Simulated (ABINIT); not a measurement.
## A GW run on ZrSe3 (P2_1/m) in ABINIT, with inputs changed

A base run on ZrSe3 (P2_1/m), then changed inputs.

Calculated with ABINIT 10.8.3; LDA and many-body steps on it, plane waves.

## 1. Set-up

Symmetry: P2_1/m, No. 11, monoclinic system. The conventional cell has a = 5.411 Å, b = 3.749 Å, c = 9.444 Å, α = 90.00°, β = 97.48°, γ = 90.00°. Nearest to Zr lie 8 Se at 2.72 to 2.87 Å. Nearest to Se lie 4 Zr at 2.72 to 2.87 Å. Nearest to Se lie 1 Se at 2.34 Å and 2 Zr at 2.73 Å. Nearest to Se lie 1 Se at 2.34 Å and 2 Zr at 2.74 Å. Farther neighbours and most contacts between anions are not listed.

Coordinates:

```cif
data_structure
_symmetry_space_group_name_H-M 'P 1'
_symmetry_Int_Tables_number 1
_cell_length_a 5.4109
_cell_length_b 3.7488
_cell_length_c 9.4440
_cell_angle_alpha 90.000
_cell_angle_beta 97.480
_cell_angle_gamma 90.000
_cell_volume 189.94
loop_
_atom_site_label
_atom_site_type_symbol
_atom_site_fract_x
_atom_site_fract_y
_atom_site_fract_z
_atom_site_occupancy
Zr1 Zr 0.28500 0.25000 0.65600 1
Zr2 Zr 0.71500 0.75000 0.34400 1
Se3 Se 0.76200 0.25000 0.55400 1
Se4 Se 0.23800 0.75000 0.44600 1
Se5 Se 0.45600 0.25000 0.17400 1
Se6 Se 0.54400 0.75000 0.82600 1
Se7 Se 0.88800 0.25000 0.16900 1
Se8 Se 0.11200 0.75000 0.83100 1
```

The cell and positions come from the Crystallography Open Database and are kept as given unless a step says otherwise.

## 2. Screening, 2×2×1 mesh, 147 bands, screening to 87.1 eV

This step: ABINIT 10.8.3; RPA screening on LDA, plane waves, norm-conserving pseudopotentials.

The RPA dielectric matrix is built and inverted for each q.

The input, run.abi:

```
acell 3*1.0 Angstrom
rprim 
  5.410900000000 -0.000000000000 -0.000000000000
  -0.000000000000 3.748800000000 0.000000000000
  -1.229420909100 0.000000000000 9.363634990100
ntypat 2
znucl 40 34
natom 8
typat 1 1 2 2 2 2 2 2
xred 
  0.285000000000 0.250000000000 0.656000000000
  0.715000000000 0.750000000000 0.344000000000
  0.762000000000 0.250000000000 0.554000000000
  0.238000000000 0.750000000000 0.446000000000
  0.456000000000 0.250000000000 0.174000000000
  0.544000000000 0.750000000000 0.826000000000
  0.888000000000 0.250000000000 0.169000000000
  0.112000000000 0.750000000000 0.831000000000
pp_dirpath "pseudos"
pseudos "Zr.upf, Se.upf"
ecut 48
ngkpt 2 2 1
nshiftk 1
shiftk 0 0 0
kptopt 1
chksymbreak 0
istwfk *1
occopt 1
irdwfk 1
optdriver 3
nband 147
ecuteps 3.2
inclvkb 2
awtr 1
symchi 1
indata_prefix "in"
outdata_prefix "out"
tmpdata_prefix "tmp"
```

Run with:

```sh
> OMP_NUM_THREADS=1 mpirun -n 16 abinit run.abi > log
```

Output:

```text
.Version 10.8.3 of ABINIT. v10.8.2 released Aug 2026.

 Symmetries : space group P2_1/m (# 11); Bravais mP (primitive monocl.)
[... echo of the input left out ...]
== DATASET  1 ==================================================================
-   mpi_nproc: 16, omp_nthreads: 1 (-1 if OMP is not activated)

--- !DatasetInfo
iteration_state: {dtset: 1, }
dimensions: {natom: 8, nkpt: 4, mband: 147, nsppol: 1, nspinor: 1, nspden: 1, mpw: 20400, }
cutoff_energies: {ecut:  48.0, pawecutdg:  -1.0, }
electrons: {nelect:   1.68000000E+02, charge:   0.00000000E+00, occopt:   1.00000000E+00, tsmear:   1.00000000E-02, }

 SCREENING: Calculation of the susceptibility and dielectric matrices

 Based on a program developped by R.W. Godby, V. Olevano, G. Onida, and L. Reining.
 Incorporated in ABINIT by V. Olevano, G.-M. Rignanese, and M. Torrent.
.Using double precision arithmetic ; gwpc =  8

[... cell and pseudopotentials left out ...]
--------------------------------------------------------------------------------

 ==== K-mesh for the wavefunctions ====
 Number of points in the irreducible wedge :     4
[... list of points left out ...]
 Together with  4 symmetry operations and time-reversal symmetry
 yields     4 points in the full Brillouin Zone.

 ==== Q-mesh for the screening function ====
 Number of points in the irreducible wedge :     4
[... list of points left out ...]
 Together with  4 symmetry operations and time-reversal symmetry
 yields     4 points in the full Brillouin Zone.

 setmesh: FFT mesh size selected  =    45x   30x   72
          total number of points  =        97200

 vcoul_init : cutoff-mode = AUXILIARY_FUNCTION
 q-points for optical limit:   1
     1)      0.000010    0.000020    0.000030

- screening: taking advantage of time-reversal symmetry
- Maximum band index for partially occupied states nbvw = 84
- Remaining bands to be divided among processors   nbcw = 63
- Number of bands treated by each node ~3

 Number of electrons calculated from density =  168.0000; Expected =  168.0000
 average of density, n =  0.131071
 r_s =    1.2212
 omega_plasma =   34.9228 [eV]

 calculating chi0 at frequencies [eV] :
  1    0.000000E+00    0.000000E+00
  2    0.000000E+00    3.492278E+01

--------------------------------------------------------------------------------
  q-point number  1        q = ( 0.000000, 0.000000, 0.000000) [r.l.u.]
--------------------------------------------------------------------------------
[... chi0 elements left out ...]
 For q-point:  0.000010 0.000020 0.000030
  dielectric constant =  24.8987
  dielectric constant without local fields =  29.2849

  Average fulfillment of the sum rule on Im[epsilon] for q-point    1 :     23.33  [%]
[... wings left out ...]
  q-point number  2        q = ( 0.500000, 0.000000, 0.000000) [r.l.u.]
--------------------------------------------------------------------------------
[... chi0 elements left out ...]
  Average fulfillment of the sum rule on Im[epsilon] for q-point    2 :     25.81  [%]

 [... 2 further q-points ...]
```

It took 1.9 min on 16 MPI ranks of Arm Neoverse N1, shared host; peak memory 14 GiB; 30 min of CPU time.

This step gave:

```yaml
eps_infinity_with_local_fields_on_this_mesh_along_the_program_s_q_direction: 24.90
the_same_without_local_fields: 29.28
plasma_frequency: 34.92 eV
plane_waves_in_the_screening_matrix: 345
```

Local fields lower ε∞ by 15 %. On a Γ-centred mesh this coarse the value itself is usually too large, while a short band sum pulls it down.

## 3. Base

The self-energy is evaluated for the states that the input lists, and the levels follow from it, in one-shot runs by the linearised quasiparticle equation.

This step: G0W0 on LDA, plane waves, norm-conserving pseudopotentials.

run.abi: that of step 2 with these lines changed.

```diff
@@ -29,8 +29,17 @@
 irdwfk 1
-optdriver 3
+optdriver 4
 nband 147
+gwcalctyp 0
+ecutsigx 48
+symsigma 1
+nkptgw 2
+kptgw 
+  0.0000000000 0.0000000000 0.0000000000
+  0.5000000000 0.0000000000 0.0000000000
+bdgw 
+  83 86
+  83 86
 ecuteps 3.2
-inclvkb 2
-awtr 1
-symchi 1
+irdscr 1
+ppmodel 1
 indata_prefix "in"
```

Output:

```text
.Version 10.8.3 of ABINIT. v10.8.2 released Aug 2026.

 Symmetries : space group P2_1/m (# 11); Bravais mP (primitive monocl.)
[... echo of the input left out ...]
== DATASET  1 ==================================================================
-   mpi_nproc: 16, omp_nthreads: 1 (-1 if OMP is not activated)

--- !DatasetInfo
iteration_state: {dtset: 1, }
dimensions: {natom: 8, nkpt: 4, mband: 147, nsppol: 1, nspinor: 1, nspden: 1, mpw: 20400, }
cutoff_energies: {ecut:  48.0, pawecutdg:  -1.0, }
electrons: {nelect:   1.68000000E+02, charge:   0.00000000E+00, occopt:   1.00000000E+00, tsmear:   1.00000000E-02, }

 SIGMA: Calculation of the GW corrections

 Based on a program developped by R.W. Godby, V. Olevano, G. Onida, and L. Reining.
 Incorporated in ABINIT by V. Olevano, G.-M. Rignanese, and M. Torrent.
.Using double precision arithmetic ; gwpc =  8

[... cell and pseudopotentials left out ...]
--------------------------------------------------------------------------------

 ==== K-mesh for the wavefunctions ====
 Number of points in the irreducible wedge :     4
[... list of points left out ...]
 Together with  4 symmetry operations and time-reversal symmetry
 yields     4 points in the full Brillouin Zone.

 ==== Q-mesh for screening function ====
 Number of points in the irreducible wedge :     4
[... list of points left out ...]
 Together with  4 symmetry operations and time-reversal symmetry
 yields     4 points in the full Brillouin Zone.

 vcoul_init : cutoff-mode = AUXILIARY_FUNCTION
 q-points for optical limit:   1
     1)      0.000010    0.000020    0.000030
 setmesh: FFT mesh size selected  =    72x   48x  120
          total number of points  =       414720

 Number of electrons calculated from density =  168.0000; Expected =  168.0000
 average of density, n =  0.131071
 r_s =    1.2212
 omega_plasma =   34.9228 [eV]

 === KS Band Gaps ===
  >>>> For spin  1
   Minimum direct gap =   0.5953 [eV], located at k-point      :   0.5000  0.0000  0.0000
   Fundamental gap    =   0.2918 [eV], Top of valence bands at :   0.0000  0.0000  0.0000
                                       Bottom of conduction at :   0.5000  0.0000  0.0000
 SIGMA fundamental parameters:
 PLASMON POLE MODEL  1
 number of plane-waves for SigmaX                20343
 number of plane-waves for SigmaC and W            345
 number of plane-waves for wavefunctions         20343
 number of bands                                   147
 number of independent spin polarizations            1
 number of spinorial components                      1
 number of k-points in IBZ                           4
 number of q-points in IBZ                           4
 number of symmetry operations                       4
 number of k-points in BZ                            4
 number of q-points in BZ                            4
 number of frequencies for dSigma/dE                 9
 frequency step for dSigma/dE [eV]                0.25
 number of omega for Sigma on real axis              0
 max omega for Sigma on real axis  [eV]           0.00
 zcut for avoiding poles [eV]                     0.10

 EPSILON^-1 parameters (SCR file):
 dimension of the eps^-1 matrix on file            345
 dimension of the eps^-1 matrix used               345
 number of plane-waves for wavefunctions         20343
 number of bands                                   147
 number of q-points in IBZ                           4
 number of frequencies                               2
 number of real frequencies                          1
 number of imag frequencies                          1

 matrix elements of self-energy operator (all in [eV])

 Perturbative Calculation

--- !SelfEnergy_ee
iteration_state: {dtset: 1, }
kpoint     : [   0.000,    0.000,    0.000, ]
spin       : 1
KS_gap     :    0.626
QP_gap     :    1.031
Delta_QP_KS:    0.405
data: !SigmaeeData |
     Band     E0 <VxcDFT>   SigX SigC(E0)      Z dSigC/dE  Sig(E)    E-E0       E
       83   6.127 -15.078 -16.394   2.492   0.796  -0.256 -14.142   0.936   7.063
       84   6.253 -15.362 -17.434   3.189   0.794  -0.260 -14.475   0.887   7.140
       85   6.879 -13.210  -7.966  -3.625   0.798  -0.253 -11.919   1.292   8.171
       86   7.247 -13.633  -7.756  -4.114   0.794  -0.259 -12.233   1.401   8.647

--- !SelfEnergy_ee
iteration_state: {dtset: 1, }
kpoint     : [   0.500,    0.000,    0.000, ]
spin       : 1
KS_gap     :    0.595
QP_gap     :    1.110
Delta_QP_KS:    0.514
data: !SigmaeeData |
     Band     E0 <VxcDFT>   SigX SigC(E0)      Z dSigC/dE  Sig(E)    E-E0       E
       83   5.878 -15.041 -17.139   3.083   0.793  -0.262 -14.261   0.780   6.658
       84   5.949 -15.095 -17.140   3.055   0.793  -0.262 -14.295   0.800   6.749
       85   6.545 -14.134 -10.069  -2.412   0.795  -0.258 -12.820   1.314   7.859
       86   6.885 -14.408 -10.125  -2.529   0.795  -0.259 -13.014   1.393   8.279

== END DATASET(S) ==============================================================
================================================================================

 -outvars: echo values of variables after computation  --------
           etotal      0.0000000000E+00
            nband         147
             nkpt           4
          spgroup          11
 [... the other variables as echoed above ...]

 Calculation completed.
```

Run time: 20 s. Hardware: 16 MPI ranks; peak memory 6 GiB; 5.2 min of CPU time.

This step gave:

```yaml
g0w0_gap_on_the_points_computed: 0.7190 eV
starting_gap_on_the_mesh: 0.2917 eV
k_of_the_valence_top: 0, 0, 0
k_of_the_conduction_bottom: 0.5, 0, 0
z_at_the_valence_top: 0.794
z_at_the_conduction_bottom: 0.795
least_direct_g0w0_gap_on_the_computed_points: 1.031 eV
```

The gap on the mesh goes from 0.29 eV to 0.72 eV, a correction of +0.43 eV.

## 4. Smaller part of the screening matrix

run.abi: that of step 3 with these lines changed.

```diff
@@ -41,3 +41,3 @@
   83 86
-ecuteps 3.2
+ecuteps 1.6
 irdscr 1
```

Output:

```text
.Version 10.8.3 of ABINIT. v10.8.2 released Aug 2026.

 Symmetries : space group P2_1/m (# 11); Bravais mP (primitive monocl.)
[... echo of the input left out ...]
== DATASET  1 ==================================================================
-   mpi_nproc: 16, omp_nthreads: 1 (-1 if OMP is not activated)

--- !DatasetInfo
iteration_state: {dtset: 1, }
dimensions: {natom: 8, nkpt: 4, mband: 147, nsppol: 1, nspinor: 1, nspden: 1, mpw: 20400, }
cutoff_energies: {ecut:  48.0, pawecutdg:  -1.0, }
electrons: {nelect:   1.68000000E+02, charge:   0.00000000E+00, occopt:   1.00000000E+00, tsmear:   1.00000000E-02, }

 SIGMA: Calculation of the GW corrections

 Based on a program developped by R.W. Godby, V. Olevano, G. Onida, and L. Reining.
 Incorporated in ABINIT by V. Olevano, G.-M. Rignanese, and M. Torrent.
.Using double precision arithmetic ; gwpc =  8

[... cell and pseudopotentials left out ...]
--------------------------------------------------------------------------------

 ==== K-mesh for the wavefunctions ====
 Number of points in the irreducible wedge :     4
[... list of points left out ...]
 Together with  4 symmetry operations and time-reversal symmetry
 yields     4 points in the full Brillouin Zone.

 ==== Q-mesh for screening function ====
 Number of points in the irreducible wedge :     4
[... list of points left out ...]
 Together with  4 symmetry operations and time-reversal symmetry
 yields     4 points in the full Brillouin Zone.

 vcoul_init : cutoff-mode = AUXILIARY_FUNCTION
 q-points for optical limit:   1
     1)      0.000010    0.000020    0.000030
 setmesh: FFT mesh size selected  =    72x   48x  120
          total number of points  =       414720

 Number of electrons calculated from density =  168.0000; Expected =  168.0000
[...]
number of omega for Sigma on real axis              0
 max omega for Sigma on real axis  [eV]           0.00
 zcut for avoiding poles [eV]                     0.10

 EPSILON^-1 parameters (SCR file):
 dimension of the eps^-1 matrix on file            345
 dimension of the eps^-1 matrix used               121
 number of plane-waves for wavefunctions         20343
 number of bands                                   147
 number of q-points in IBZ                           4
 number of frequencies                               2
 number of real frequencies                          1
 number of imag frequencies                          1

 matrix elements of self-energy operator (all in [eV])

 Perturbative Calculation

--- !SelfEnergy_ee
iteration_state: {dtset: 1, }
kpoint     : [   0.000,    0.000,    0.000, ]
spin       : 1
KS_gap     :    0.626
QP_gap     :    0.978
Delta_QP_KS:    0.351
data: !SigmaeeData |
     Band     E0 <VxcDFT>   SigX SigC(E0)      Z dSigC/dE  Sig(E)    E-E0       E
       83   6.127 -15.078 -16.394   2.496   0.802  -0.247 -14.131   0.946   7.073
       84   6.253 -15.362 -17.434   3.189   0.799  -0.251 -14.470   0.892   7.145
       85   6.879 -13.210  -7.966  -3.691   0.801  -0.248 -11.966   1.244   8.123
[...]
--- !SelfEnergy_ee
iteration_state: {dtset: 1, }
kpoint     : [   0.500,    0.000,    0.000, ]
spin       : 1
KS_gap     :    0.595
QP_gap     :    1.048
Delta_QP_KS:    0.453
data: !SigmaeeData |
     Band     E0 <VxcDFT>   SigX SigC(E0)      Z dSigC/dE  Sig(E)    E-E0       E
[...]
85   6.545 -14.134 -10.069  -2.486   0.801  -0.248 -12.868   1.266   7.810
       86   6.885 -14.408 -10.125  -2.599   0.801  -0.248 -13.059   1.349   8.234

== END DATASET(S) ==============================================================
================================================================================

 -outvars: echo values of variables after computation  --------
           etotal      0.0000000000E+00
            nband         147
             nkpt           4
          spgroup          11
 [... the other variables as echoed above ...]

 Calculation completed.
```

The job ended after 16 s (16 MPI ranks; peak memory 5.6 GiB).

This step gave:

```
G0W0 gap on the points computed              : 0.665 eV
starting gap on the mesh                     : 0.2917 eV
k of the valence top                         : 0, 0, 0
k of the conduction bottom                   : 0.5, 0, 0
Z at the valence top                         : 0.799
Z at the conduction bottom                   : 0.801
least direct G0W0 gap on the computed points : 0.9780 eV
```

## 5. Scissors in G

run.abi: that of step 4 with these lines changed.

```diff
@@ -41,5 +41,6 @@
   83 86
-ecuteps 1.6
+ecuteps 3.2
 irdscr 1
 ppmodel 1
+mbpt_sciss 0.5 eV
 indata_prefix "in"
```

Output:

```text
.Version 10.8.3 of ABINIT. v10.8.2 released Aug 2026.

 Symmetries : space group P2_1/m (# 11); Bravais mP (primitive monocl.)
[... echo of the input left out ...]
== DATASET  1 ==================================================================
-   mpi_nproc: 16, omp_nthreads: 1 (-1 if OMP is not activated)

--- !DatasetInfo
iteration_state: {dtset: 1, }
dimensions: {natom: 8, nkpt: 4, mband: 147, nsppol: 1, nspinor: 1, nspden: 1, mpw: 20400, }
cutoff_energies: {ecut:  48.0, pawecutdg:  -1.0, }
electrons: {nelect:   1.68000000E+02, charge:   0.00000000E+00, occopt:   1.00000000E+00, tsmear:   1.00000000E-02, }

 SIGMA: Calculation of the GW corrections

 Based on a program developped by R.W. Godby, V. Olevano, G. Onida, and L. Reining.
 Incorporated in ABINIT by V. Olevano, G.-M. Rignanese, and M. Torrent.
.Using double precision arithmetic ; gwpc =  8

[... cell and pseudopotentials left out ...]
--------------------------------------------------------------------------------

 ==== K-mesh for the wavefunctions ====
 Number of points in the irreducible wedge :     4
[... list of points left out ...]
 Together with  4 symmetry operations and time-reversal symmetry
 yields     4 points in the full Brillouin Zone.

 ==== Q-mesh for screening function ====
 Number of points in the irreducible wedge :     4
[... list of points left out ...]
 Together with  4 symmetry operations and time-reversal symmetry
 yields     4 points in the full Brillouin Zone.

 vcoul_init : cutoff-mode = AUXILIARY_FUNCTION
 q-points for optical limit:   1
     1)      0.000010    0.000020    0.000030
 setmesh: FFT mesh size selected  =    72x   48x  120
          total number of points  =       414720

 Number of electrons calculated from density =  168.0000; Expected =  168.0000
[...]
max omega for Sigma on real axis  [eV]           0.00
 zcut for avoiding poles [eV]                     0.10
 scissor energy [eV]                              0.50

 EPSILON^-1 parameters (SCR file):
 dimension of the eps^-1 matrix on file            345
 dimension of the eps^-1 matrix used               345
 number of plane-waves for wavefunctions         20343
 number of bands                                   147
 number of q-points in IBZ                           4
 number of frequencies                               2
 number of real frequencies                          1
 number of imag frequencies                          1

 matrix elements of self-energy operator (all in [eV])

 Perturbative Calculation

--- !SelfEnergy_ee
iteration_state: {dtset: 1, }
kpoint     : [   0.000,    0.000,    0.000, ]
spin       : 1
KS_gap     :    0.626
QP_gap     :    1.096
Delta_QP_KS:    0.470
data: !SigmaeeData |
     Band     E0 <VxcDFT>   SigX SigC(E0)      Z dSigC/dE  Sig(E)    E-E0       E
       83   6.127 -15.078 -16.394   2.523   0.797  -0.254 -14.115   0.962   7.089
       84   6.253 -15.362 -17.434   3.213   0.795  -0.258 -14.455   0.907   7.160
       85   6.879 -13.210  -7.966  -3.646   0.799  -0.252 -11.833   1.377   8.256
[...]
--- !SelfEnergy_ee
iteration_state: {dtset: 1, }
kpoint     : [   0.500,    0.000,    0.000, ]
spin       : 1
KS_gap     :    0.595
QP_gap     :    1.165
Delta_QP_KS:    0.570
data: !SigmaeeData |
     Band     E0 <VxcDFT>   SigX SigC(E0)      Z dSigC/dE  Sig(E)    E-E0       E
[...]
85   6.545 -14.134 -10.069  -2.447   0.797  -0.255 -12.743   1.391   7.936
       86   6.885 -14.408 -10.125  -2.563   0.796  -0.256 -12.936   1.472   8.357

== END DATASET(S) ==============================================================
================================================================================

 -outvars: echo values of variables after computation  --------
           etotal      0.0000000000E+00
            nband         147
             nkpt           4
          spgroup          11
 [... the other variables as echoed above ...]

 Calculation completed.
```

The job ended after 20 s (16 MPI ranks; peak memory 6 GiB).

Numbers from this step:

| Quantity | Value |
| --- | --- |
| G0W0 gap on the points computed | 0.7760 eV |
| starting gap on the mesh | 0.2917 eV |
| k of the valence top | 0, 0, 0 |
| k of the conduction bottom | 0.5, 0, 0 |
| Z at the valence top | 0.795 |
| Z at the conduction bottom | 0.797 |
| least direct G0W0 gap on the computed points | 1.096 eV |

(Continued in part 2 of 2.)

[Paths, hosts, dates, memory and timing lines, banners, echoed tables and standing remarks are left out of the program output.]

[Logs are printed without paths, hosts, clocks, repeated set-up lines and the standing remarks that a program may print on its own settings, such as how far it seeks lower states.]

[Runs of the session that timed out or met a known fault of the program may be left out.]

[Hosts, paths, dates, database ids (printed as entryN), source tags and the programs' standing remarks are cut or masked in the printed files.]

[G0W0 gaps are taken among the corrected bands and points alone; a level outside them can change the order at an edge.]

[Where the unnamed code stands beside ABINIT at settings called matched, ABINIT's density can come from a denser mesh and the files from another edition; pairs whose starting gaps differed by over 0.03 eV were left out, so agreement reads better than it is.]
